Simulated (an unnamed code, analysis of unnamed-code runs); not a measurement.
## Charge state 0 of V_H (site 1) in BeH2 (Ibam)

How does the lattice of BeH2 (Ibam) respond to V_H (site 1) at charge 0, and which states lie at the filling edge? The model is a cell of 72 host atoms with 1 H taken out.

Calculated with the unnamed code; plane-wave PAW DFT, PBEsol; relaxation and single points of a defect supercell.

## 1. The starting structure

The cell holds 71 atoms: 24 Be and 47 H. Cell: a = 11.555 Å, b = 8.530 Å, c = 9.625 Å, α = 78.8°, β = 46.4°, γ = 54.8°. It derives from BeH2 (space group Ibam). Nearest the centre at fractional (0.751, 0.403, 0.338): Be12 at 1.43 Å, Be4 at 1.44 Å, H32 at 2.13 Å, H39 at 2.32 Å, H52 at 2.33 Å, H48 at 2.38 Å, H68 at 2.41 Å, H60 at 2.48 Å.

Known beforehand: the electronic dielectric constant, (3.63, 3.74, 3.59), and the static one, (4.37, 5.16, 5.26), from a response run on this crystal (DFPT, PBEsol) at that run's own cell.

The cell's shortest repeat is 8.0 Å.

The total moment is held at 1 μB.

## 2. Relaxation, PBEsol

Each atom starts 0.03 Å or so off its site in a random direction. Forces are taken at the zone centre alone. The electron count is odd, so at least one spin is unpaired; this run locks the moment at 1 μB.

The input, q0_M1.relax_smeared/input.yaml:

```yaml
crystal:
  lattice:
    - [0.0, 8.75735955, 7.53777216]
    - [3.99332615, 0.0, 7.53777216]
    - [3.99332615, 8.75735955, 0.0]
  atoms:
    - { symbol: Be, position: [0.125, 0.625, 0.375] }
    - { symbol: Be, position: [0.375, 0.875, 0.625] }
    - { symbol: Be, position: [0.625, 0.125, 0.875] }
    - { symbol: Be, position: [0.875, 0.375, 0.125] }
    - { symbol: Be, position: [0.125, 0.625, 0.875] }
    - { symbol: Be, position: [0.375, 0.875, 0.125] }
    - { symbol: Be, position: [0.625, 0.125, 0.375] }
    - { symbol: Be, position: [0.875, 0.375, 0.625] }
    - { symbol: Be, position: [0.02468412, 0.47531588, 0.64340939] }
    - { symbol: Be, position: [0.27468412, 0.72531588, 0.89340939] }
    - { symbol: Be, position: [0.52468412, 0.97531588, 0.14340939] }
    - { symbol: Be, position: [0.77468412, 0.22531588, 0.39340939] }
    - { symbol: Be, position: [0.14340939, 0.35659061, 0.02468412] }
    - { symbol: Be, position: [0.39340939, 0.60659061, 0.27468412] }
    - { symbol: Be, position: [0.64340939, 0.85659061, 0.52468412] }
    - { symbol: Be, position: [0.89340939, 0.10659061, 0.77468412] }
    - { symbol: Be, position: [0.10659061, 0.89340939, 0.22531588] }
    - { symbol: Be, position: [0.35659061, 0.14340939, 0.47531588] }
    - { symbol: Be, position: [0.60659061, 0.39340939, 0.72531588] }
    - { symbol: Be, position: [0.85659061, 0.64340939, 0.97531588] }
    - { symbol: Be, position: [0.22531588, 0.77468412, 0.60659061] }
    - { symbol: Be, position: [0.47531588, 0.02468412, 0.85659061] }
    - { symbol: Be, position: [0.72531588, 0.27468412, 0.10659061] }
    - { symbol: Be, position: [0.97531588, 0.52468412, 0.35659061] }
    - { symbol: H, position: [0.16190418, 0.99209117, 0.24854513] }
    - { symbol: H, position: [0.41190418, 0.24209117, 0.49854513] }
    - { symbol: H, position: [0.66190418, 0.49209117, 0.74854513] }
    - { symbol: H, position: [0.91190418, 0.74209117, 0.99854513] }
    - { symbol: H, position: [0.00790883, 0.83809582, 0.40254049] }
    - { symbol: H, position: [0.25790883, 0.08809582, 0.65254049] }
    - { symbol: H, position: [0.50790883, 0.33809582, 0.90254049] }
    - { symbol: H, position: [0.75790883, 0.58809582, 0.15254049] }
    - { symbol: H, position: [0.24854513, 0.59745951, 0.66190418] }
    - { symbol: H, position: [0.49854513, 0.84745951, 0.91190418] }
    - { symbol: H, position: [0.74854513, 0.09745951, 0.16190418] }
    - { symbol: H, position: [0.99854513, 0.34745951, 0.41190418] }
    - { symbol: H, position: [0.09745951, 0.74854513, 0.99209117] }
    - { symbol: H, position: [0.34745951, 0.99854513, 0.24209117] }
    - { symbol: H, position: [0.59745951, 0.24854513, 0.49209117] }
    - { symbol: H, position: [0.84745951, 0.49854513, 0.74209117] }
    - { symbol: H, position: [0.21958051, 0.78041949, 0.46069034] }
    - { symbol: H, position: [0.46958051, 0.03041949, 0.71069034] }
    - { symbol: H, position: [0.71958051, 0.28041949, 0.96069034] }
    - { symbol: H, position: [0.96958051, 0.53041949, 0.21069034] }
    - { symbol: H, position: [0.21069034, 0.28930966, 0.46958051] }
    - { symbol: H, position: [0.46069034, 0.53930966, 0.71958051] }
    - { symbol: H, position: [0.71069034, 0.78930966, 0.96958051] }
    - { symbol: H, position: [0.96069034, 0.03930966, 0.21958051] }
    - { symbol: H, position: [0.03041949, 0.46958051, 0.78930966] }
    - { symbol: H, position: [0.28041949, 0.71958051, 0.03930966] }
    - { symbol: H, position: [0.53041949, 0.96958051, 0.28930966] }
    - { symbol: H, position: [0.78041949, 0.21958051, 0.53930966] }
    - { symbol: H, position: [0.03930966, 0.96069034, 0.78041949] }
    - { symbol: H, position: [0.28930966, 0.21069034, 0.03041949] }
    - { symbol: H, position: [0.53930966, 0.46069034, 0.28041949] }
    - { symbol: H, position: [0.78930966, 0.71069034, 0.53041949] }
    - { symbol: H, position: [0.15254049, 0.50145487, 0.25790883] }
    - { symbol: H, position: [0.40254049, 0.75145487, 0.50790883] }
    - { symbol: H, position: [0.65254049, 0.00145487, 0.75790883] }
    - { symbol: H, position: [0.90254049, 0.25145487, 0.00790883] }
    - { symbol: H, position: [0.00145487, 0.65254049, 0.58809582] }
    - { symbol: H, position: [0.25145487, 0.90254049, 0.83809582] }
    - { symbol: H, position: [0.50145487, 0.15254049, 0.08809582] }
    - { symbol: H, position: [0.24209117, 0.41190418, 0.84745951] }
    - { symbol: H, position: [0.49209117, 0.66190418, 0.09745951] }
    - { symbol: H, position: [0.74209117, 0.91190418, 0.34745951] }
    - { symbol: H, position: [0.99209117, 0.16190418, 0.59745951] }
    - { symbol: H, position: [0.08809582, 0.25790883, 0.00145487] }
    - { symbol: H, position: [0.33809582, 0.50790883, 0.25145487] }
    - { symbol: H, position: [0.58809582, 0.75790883, 0.50145487] }
    - { symbol: H, position: [0.83809582, 0.00790883, 0.75145487] }
  host:
    repeats: [1, 1, 1]
    atoms:
      - { symbol: Be, position: [0.125, 0.625, 0.375] }
      - { symbol: Be, position: [0.375, 0.875, 0.625] }
      # ... 70 more atoms of the perfect host
basis:
  ecutwfc: 420
  xc_grid: 2
hamiltonian:
  xc: pbesol
kpoints:
  mp_grid: { grid: [1, 1, 1] }
magnetization:
  spin_polarized: true
  initial_magnetization: 1
  spin_locking: { lock_magnetization: hard }
scf:
  occupations: { method: fermi_dirac, width: 0.01 }
  max_iter: 100
output:
  forces: true
  charged_corrections:
    epsilon: [3.63, 3.74, 3.59]
    static_epsilon: [4.37, 5.16, 5.26]
    defect_position: [0.751455, 0.40254, 0.338096]
relax:
  f_tol: 0.01
  max_steps: 80
  random_displacement: { amplitude: 0.03, seed: 4187 }
checkpoint:
  write: "../q0_M1.relax_smeared.run"
  compress: false
  write_wavefunctions: true
  write_every: 100000
```

Command:

```bash
$ dft run input.yaml --threads 4 --pin off --max-ram 7536MiB --backend cpu --events-out ev --progress --plain --runs-dir out
```

Numbers of over 12 decimals in the logs are rounded to 6 here.

Output:

```text
[... repeated set-up lines and file paths are left out, and long positions are rounded to six places ...]
Engine: dft, x86_64-unknown-linux-gnu
Pseudopotentials: kind: paw
Pseudopotential: Be, paw, valence charge 2, recommended cutoff 420 eV (normal), Be.paw
Pseudopotential: H, paw, valence charge 1, recommended cutoff 420 eV (normal), H.paw
Functional definition: PBEsol
  exchange = pbesol_x
  correlation = pbesol_c
Crystal: 71 atoms, lattice volume = 527.207 Å³
Basis set: ecut = 420 eV, 10305 PW (Γ), exchange–correlation on 160×120×144 points (8 copies of the dense FFT grid, shifted against one another)
Bands: 119, of which v1, the nominal top of the filled ones, is band 48 counted from 1 (47 counted from 0)
Symmetry: 1 space group operations
k-points: 1
Non-local potential: Be, projectors of the file, l = 0: 2, l = 1: 2, l = 2: 1
Non-local potential: H, projectors of the file, l = 0: 2, l = 1: 1
PAW form: soft (Blöchl's): semilocal exchange-correlation on the pseudo side does not see the compensation charge
PAW frozen core: Be, regenerated for the run's functional, and the local potential with it (the file was generated under x = pbe(κ = 0.804, μ = 0.219515), c = pbe(β = 0.066725))
PAW one-centre angular grid: Be, 110 points (default); XC on 64 Gauss nodes
PAW one-centre angular grid: H, 110 points (default); XC on 64 Gauss nodes
Initial density: superposition of atomic densities (chi_scale 0.1, normalization cell, long waves kept (reshape's long-wave potential 0.02 eV rms))
Starting moments: Σ|m| = 1 μB on 71 of 71 sites
Initial wavefunctions: pseudopotential atomic-orbital guess
Functional: x = pbesol(κ = 0.804, μ = 0.123457), c = pbesol(β = 0.046)
SCF iter   1: F=—  HF=-2914.909961 eV  |F-HF|=—  |Δ(HF+E_count)|=         —  Δρ=4.41e-2 (↑4.28e-2 ↓4.41e-2)  dr2=3.41e1  dr2_m=8.87e-2  M=1.000 μB ∫|m|=1.018 μB  β_m=0.30  ethr=3.10e-3  ⟨swp⟩=8.0  Hψ=1408  notcnv=0  defer=43
preconditioner: auto → Resta (q_TF=auto, 2.050 Å⁻¹)  ε∞=2.6  [insulator: Δε(μ)=1.530 eV  Ē_g=12.349 eV  σ=0.010 eV  W_gap=1.00  n_scr=78 (ndim 8)  ℏωp=15.8 eV  f_vac=0.000  D(μ)=0.00/eV (n_scr^D=0)  ε∞_Penn≈2.6]
spin=Collinear: Resta preconditioning applied to the charge; magnetization (m = ρ↑ − ρ↓) channel mixes plain (no charge-response kernel on spin).
SCF iter   2: F=—  HF=-2908.973113 eV  |F-HF|=—  |Δ(HF+E_count)|=    5.94e0  Δρ=3.06e-2 (↑2.96e-2 ↓3.06e-2)  dr2=1.72e1  dr2_m=5.19e-2  M=1.000 μB ∫|m|=1.018 μB  β_m=0.65  ethr=3.10e-3  ⟨swp⟩=3.0  Hψ=367  notcnv=0  defer=118
SCF iter   3: F=—  HF=-2903.205671 eV  |F-HF|=—  |Δ(HF+E_count)|=    5.77e0  Δρ=2.13e-3 (↑2.13e-3 ↓2.03e-3)  dr2=5.80e-2  dr2_m=4.55e-4  M=1.000 μB ∫|m|=1.059 μB  β_m=0.76  ethr=3.10e-3  ⟨swp⟩=2.0  Hψ=292  notcnv=0  defer=122
SCF iter   4: F=—  HF=-2903.254310 eV  |F-HF|=—  |Δ(HF+E_count)|=   4.86e-2  Δρ=5.85e-4 (↑5.85e-4 ↓5.66e-4)  dr2=6.61e-3  dr2_m=3.35e-5  M=1.000 μB ∫|m|=1.065 μB  β_m=0.88  ethr=6.10e-5  ⟨swp⟩=3.0  Hψ=378  notcnv=0  defer=134
SCF iter   5: F=—  HF=-2903.262624 eV  |F-HF|=—  |Δ(HF+E_count)|=   8.31e-3  Δρ=6.85e-5 (↑6.67e-5 ↓6.85e-5)  dr2=1.02e-4  dr2_m=5.25e-7  M=1.000 μB ∫|m|=1.068 μB  β_m=0.91  ethr=6.96e-6  ⟨swp⟩=2.0  Hψ=208  notcnv=0  defer=134
SCF iter   6: F=—  HF=-2903.262836 eV  |F-HF|=—  |Δ(HF+E_count)|=   2.12e-4  Δρ=1.76e-5 (↑1.75e-5 ↓1.76e-5)  dr2=5.85e-6  dr2_m=8.30e-8  M=1.000 μB ∫|m|=1.068 μB  β_m=0.95  ethr=1.07e-7  ⟨swp⟩=2.0  Hψ=200  notcnv=0  defer=134
SCF iter   7: F=-2903.262848 eV  HF=-2903.262848 eV  |F-HF|=7.89e-9  |Δ(HF+E_count)|=   1.20e-5  Δρ=2.94e-6 (↑2.78e-6 ↓2.94e-6)  dr2=2.19e-7  dr2_m=6.89e-10  M=1.000 μB ∫|m|=1.068 μB  ethr=2.63e-9  ⟨swp⟩=4.0  Hψ=438  notcnv=0
SCF 1 converged in 7 iterations: F = -2903.262848 eV  dr2 = 2.19e-7
  greatest PAW one-centre occupation: 0.385 electrons in one spin orbital (limit 2), on the Be atom at site 11 (counted from 0), in its partial waves of l = 0
relax step   1: F+E_penalty+E_count = -2903.26284760 eV  Δ(F+E_penalty+E_count) = +0.000e0 eV  max|allowed force component| = 6.478e-1 eV/Å  Δτ_max = 0.0000 Å  (7 SCF iters, dr2 threshold 2.50e-6 eV, accepted)
[... the SCF cycles and remarks between the steps are left out from here to the last step ...]
relax step   2: F+E_penalty+E_count = -2903.53937945 eV  Δ(F+E_penalty+E_count) = -2.765e-1 eV  max|allowed force component| = 3.112e-1 eV/Å  Δτ_max = 0.0649 Å  (5 SCF iters, dr2 threshold 2.62e-5 eV, accepted)
relax step   3: F+E_penalty+E_count = -2903.60844366 eV  Δ(F+E_penalty+E_count) = -6.906e-2 eV  max|allowed force component| = 4.521e-2 eV/Å  Δτ_max = 0.1806 Å  (6 SCF iters, dr2 threshold 6.05e-6 eV, accepted)
relax step   4: F+E_penalty+E_count = -2903.61277384 eV  Δ(F+E_penalty+E_count) = -4.330e-3 eV  max|allowed force component| = 1.443e-2 eV/Å  Δτ_max = 0.0813 Å  (6 SCF iters, dr2 threshold 1.28e-7 eV, accepted)
SCF iter   1: F=—  HF=-2903.613296 eV  |F-HF|=—  |Δ(HF+E_count)|=         —  Δρ=2.87e-4 (↑2.72e-4 ↓2.87e-4)  dr2=1.02e-3  dr2_m=4.25e-6  M=1.000 μB ∫|m|=1.072 μB  β_m=0.30  ethr=1.20e-5  ⟨swp⟩=5.5  Hψ=670  notcnv=0  defer=135
SCF iter   2: F=—  HF=-2903.613177 eV  |F-HF|=—  |Δ(HF+E_count)|=   1.19e-4  Δρ=2.03e-4 (↑1.92e-4 ↓2.03e-4)  dr2=5.08e-4  dr2_m=2.44e-6  M=1.000 μB ∫|m|=1.072 μB  β_m=0.65  ethr=1.08e-6  ⟨swp⟩=1.0  Hψ=274  notcnv=0  defer=135
SCF iter   3: F=—  HF=-2903.613059 eV  |F-HF|=—  |Δ(HF+E_count)|=   1.18e-4  Δρ=6.70e-6 (↑6.70e-6 ↓6.45e-6)  dr2=9.06e-7  dr2_m=4.33e-8  M=1.000 μB ∫|m|=1.072 μB  β_m=0.71  ethr=5.35e-7  ⟨swp⟩=2.5  Hψ=192  notcnv=0  defer=135
SCF iter   4: F=—  HF=-2903.613111 eV  |F-HF|=—  |Δ(HF+E_count)|=   5.27e-5  Δρ=2.34e-6 (↑2.34e-6 ↓2.14e-6)  dr2=8.20e-8  dr2_m=6.05e-9  M=1.000 μB ∫|m|=1.072 μB  β_m=0.85  ethr=1.05e-10  ⟨swp⟩=3.5  Hψ=484  notcnv=0
SCF iter   5: F=-2903.613111 eV  HF=-2903.613111 eV  |F-HF|=2.86e-9  |Δ(HF+E_count)|=   7.35e-8  Δρ=3.81e-7 (↑3.63e-7 ↓3.81e-7)  dr2=2.81e-9  dr2_m=1.84e-10  M=1.000 μB ∫|m|=1.072 μB  ethr=8.63e-11  ⟨swp⟩=1.0  Hψ=444  notcnv=0
SCF 5 converged in 5 iterations: F = -2903.613111 eV  dr2 = 2.81e-9
relax step   5: F+E_penalty+E_count = -2903.61311137 eV  Δ(F+E_penalty+E_count) = -3.375e-4 eV  max|allowed force component| = 2.399e-3 eV/Å  Δτ_max = 0.0105 Å  (5 SCF iters, accepted)
NSCF: frozen V_eff on 1 k-points
the band table was solved once a step of the walk had ended and its energy, with any forces and stress, was formed, with the checks that follow a solve (1335 applications of the Hamiltonian). They found nothing against the state; [...]
SCF converged after 5 iterations
Magnetization: 1.0000 μB (48.0000 up, 47.0000 down)
Absolute magnetization: 1.0726 μB (∫|ρ↑−ρ↓|, with the PAW one-centre terms)
Spin contamination: 0.0025 ħ² per cell (⟨S²⟩ above its minimum at these occupations)
Per-site moments (μB) at R_I (Å): [(0.00132081, 0.590616), (0.000305726, 0.590924), (0.000179103, 0.589823), [... 68 left out ...]
Free energy (F): -2903.613111 eV
Harris-Foulkes:  -2903.613111 eV  (|F-HF|=2.86e-9)
Internal energy: -2903.613111 eV  (E = F + TS)
E sigma→0 (E₀):  -2903.613111 eV
Fermi energy:    2.014930 (↑ 2.633909, ↓ 0.851300) eV
--- Per-component energies (eV) ---
  E_band       = -329.851228
  E_kinetic    = 1127.604612
  E_local      = -1026.874873  (includes V_loc(G=0)·N_el)
  E_nonlocal   = 183.744096
  E_hartree    = 237.234359
  E_xc         = -874.461167
  E_vxc        = -1024.781563  (∫ρ·V_xc dr)
  E_paw        = -1398.077459  (= ΣΔE_a)
  E_vpaw       = -63.951006  (= ΣTr[D̂ρ^β])
  E_aug_tail   = -0.061227  (compensation charges beyond the density's cutoff)
  E_ewald      = -1152.950204
  E_core_change = 0.228752  (= ΣΔE_core)
  E_smearing   = -0.000000  (= −TS)
  E_closure    = 0.000000  (closes the sum)
  Σ components = -2903.613111   (vs F -2903.613111, Δ=0.00e0)
--- Forces (eV/Å), atoms counted from 1 ---
  atom   1  Be    -0.00070860    -0.00226246     0.00160846
  atom   2  Be    -0.00159618     0.00060037     0.00045865
  [... 1 atom left out ...]
  atom   4  Be     0.00104902    -0.00154451    -0.00096239
  [... 7 atoms left out ...]
  atom  12  Be    -0.00191630    -0.00059494    -0.00234353
  [... 19 atoms left out ...]
  atom  32  H     -0.00170722     0.00042709     0.00200801
  [... 6 atoms left out ...]
  atom  39  H      0.00155458     0.00131607    -0.00213699
  [... 6 atoms left out ...]
  atom  46  H     -0.00087869     0.00029690    -0.00004930
  [... 1 atom left out ...]
  atom  48  H      0.00013587    -0.00087497    -0.00019531
  [... 3 atoms left out ...]
  atom  52  H      0.00056982    -0.00077822     0.00078083
  [... 7 atoms left out ...]
  atom  60  H      0.00056276     0.00167138     0.00068165
  [... 7 atoms left out ...]
  atom  68  H     -0.00203207    -0.00111770     0.00218177
  [... 1 atom left out ...]
  atom  70  H     -0.00033152    -0.00039086     0.00012893
  [... 1 atom left out ...]
  max |Σ_I F_I| component: 4.95e-6 eV/Å
--- Band table (eV) ---
  k-point 0 ↑: bands = ["-8.1268", "-6.7192", "-6.6068", "-6.5652", [... 111 left out ...] "12.3426", "12.3645", "12.4041", "12.4861"]
  k-point 0 ↓: bands = ["-8.0988", "-6.6958", "-6.5892", "-6.5374", [... 111 left out ...] "12.3854", "12.3919", "12.4569", "12.5873"]
--- Relaxed structure (5 steps of the walk, 5 accepted, 0 SCFs on fresh bases) ---
  F+E_penalty+E_count = -2903.61311137 eV   max|allowed force component| = 2.399e-3 eV/Å
  atoms:
    - { symbol: Be, position: [0.125887, 0.624719, 0.375732] }
    - { symbol: Be, position: [0.374871, 0.874119, 0.625848] }
    [... 1 atom left out ...]
    - { symbol: Be, position: [0.877614, 0.370516, 0.116634] }
    [... 7 atoms left out ...]
    - { symbol: Be, position: [0.781002, 0.219159, 0.383140] }
    [... 19 atoms left out ...]
    - { symbol: H, position: [0.759772, 0.585973, 0.157859] }
    [... 6 atoms left out ...]
    - { symbol: H, position: [0.600646, 0.243124, 0.496078] }
    [... 6 atoms left out ...]
    - { symbol: H, position: [0.463777, 0.543281, 0.713997] }
    [... 1 atom left out ...]
    - { symbol: H, position: [0.967303, 0.036147, 0.213119] }
    [... 3 atoms left out ...]
    - { symbol: H, position: [0.791826, 0.241521, 0.516789] }
    [... 7 atoms left out ...]
    - { symbol: H, position: [0.905069, 0.258555, -0.009081] }
    [... 7 atoms left out ...]
    - { symbol: H, position: [0.083050, 0.252537, 0.016551] }
    [... 1 atom left out ...]
    - { symbol: H, position: [0.587236, 0.756366, 0.505171] }
    [... 1 atom left out ...]
```

Run time: 28 s. Hardware: 4 threads of Intel Xeon Platinum 8375C at 2.90GHz (Ice Lake), shared host; peak memory 0.85 GiB.

The steps of the relaxation:

```csv
step,energy less that of the first step (eV),largest force component (eV/Å)
1,0.0000,0.6478
2,-0.2765,0.3112
3,-0.3456,0.0452
4,-0.3499,0.0144
5,-0.3503,0.0024
```

The atoms that moved most (Å, from the sites as typed, ahead of the random displacement, the mean shift of all atoms taken out):

```csv
atom,dx,dy,dz,length
H52,-0.001,-0.099,0.250,0.268
H60,-0.039,-0.128,0.071,0.151
H68,0.040,0.087,-0.080,0.125
H31,-0.087,-0.088,0.007,0.124
H43,0.007,0.026,-0.076,0.081
Be19,-0.042,-0.039,0.051,0.077
Be12,-0.065,-0.036,-0.001,0.074
Be4,-0.050,-0.052,-0.016,0.074
```

The largest force component ends at 0.0024 eV/Å, within the tolerance of 0.01 eV/Å. The energy fell by 0.35 eV, counted from the randomly displaced start.

Neighbours of the ideal centre at the end:

```csv
atom,distance (Å)
Be12,1.441
Be4,1.492
H32,2.087
H52,2.124
H68,2.330
H39,2.339
H48,2.402
H46,2.466
H70,2.524
```

(Continued in part 2 of 3.)

[Logs are printed without paths, hosts, clocks, repeated set-up lines and the standing remarks that a program may print on its own settings, such as how far it seeks lower states.]

[Hosts, paths, dates, database ids (printed as entryN), source tags and the programs' standing remarks are cut or masked in the printed files.]

[A defect's name tells the site on which it was built; relaxed atoms can leave that site.]

[For some hosts the program warned that the k-mesh of the response run may be too coarse for force constants and the static dielectric constant; such warnings are not shown here.]
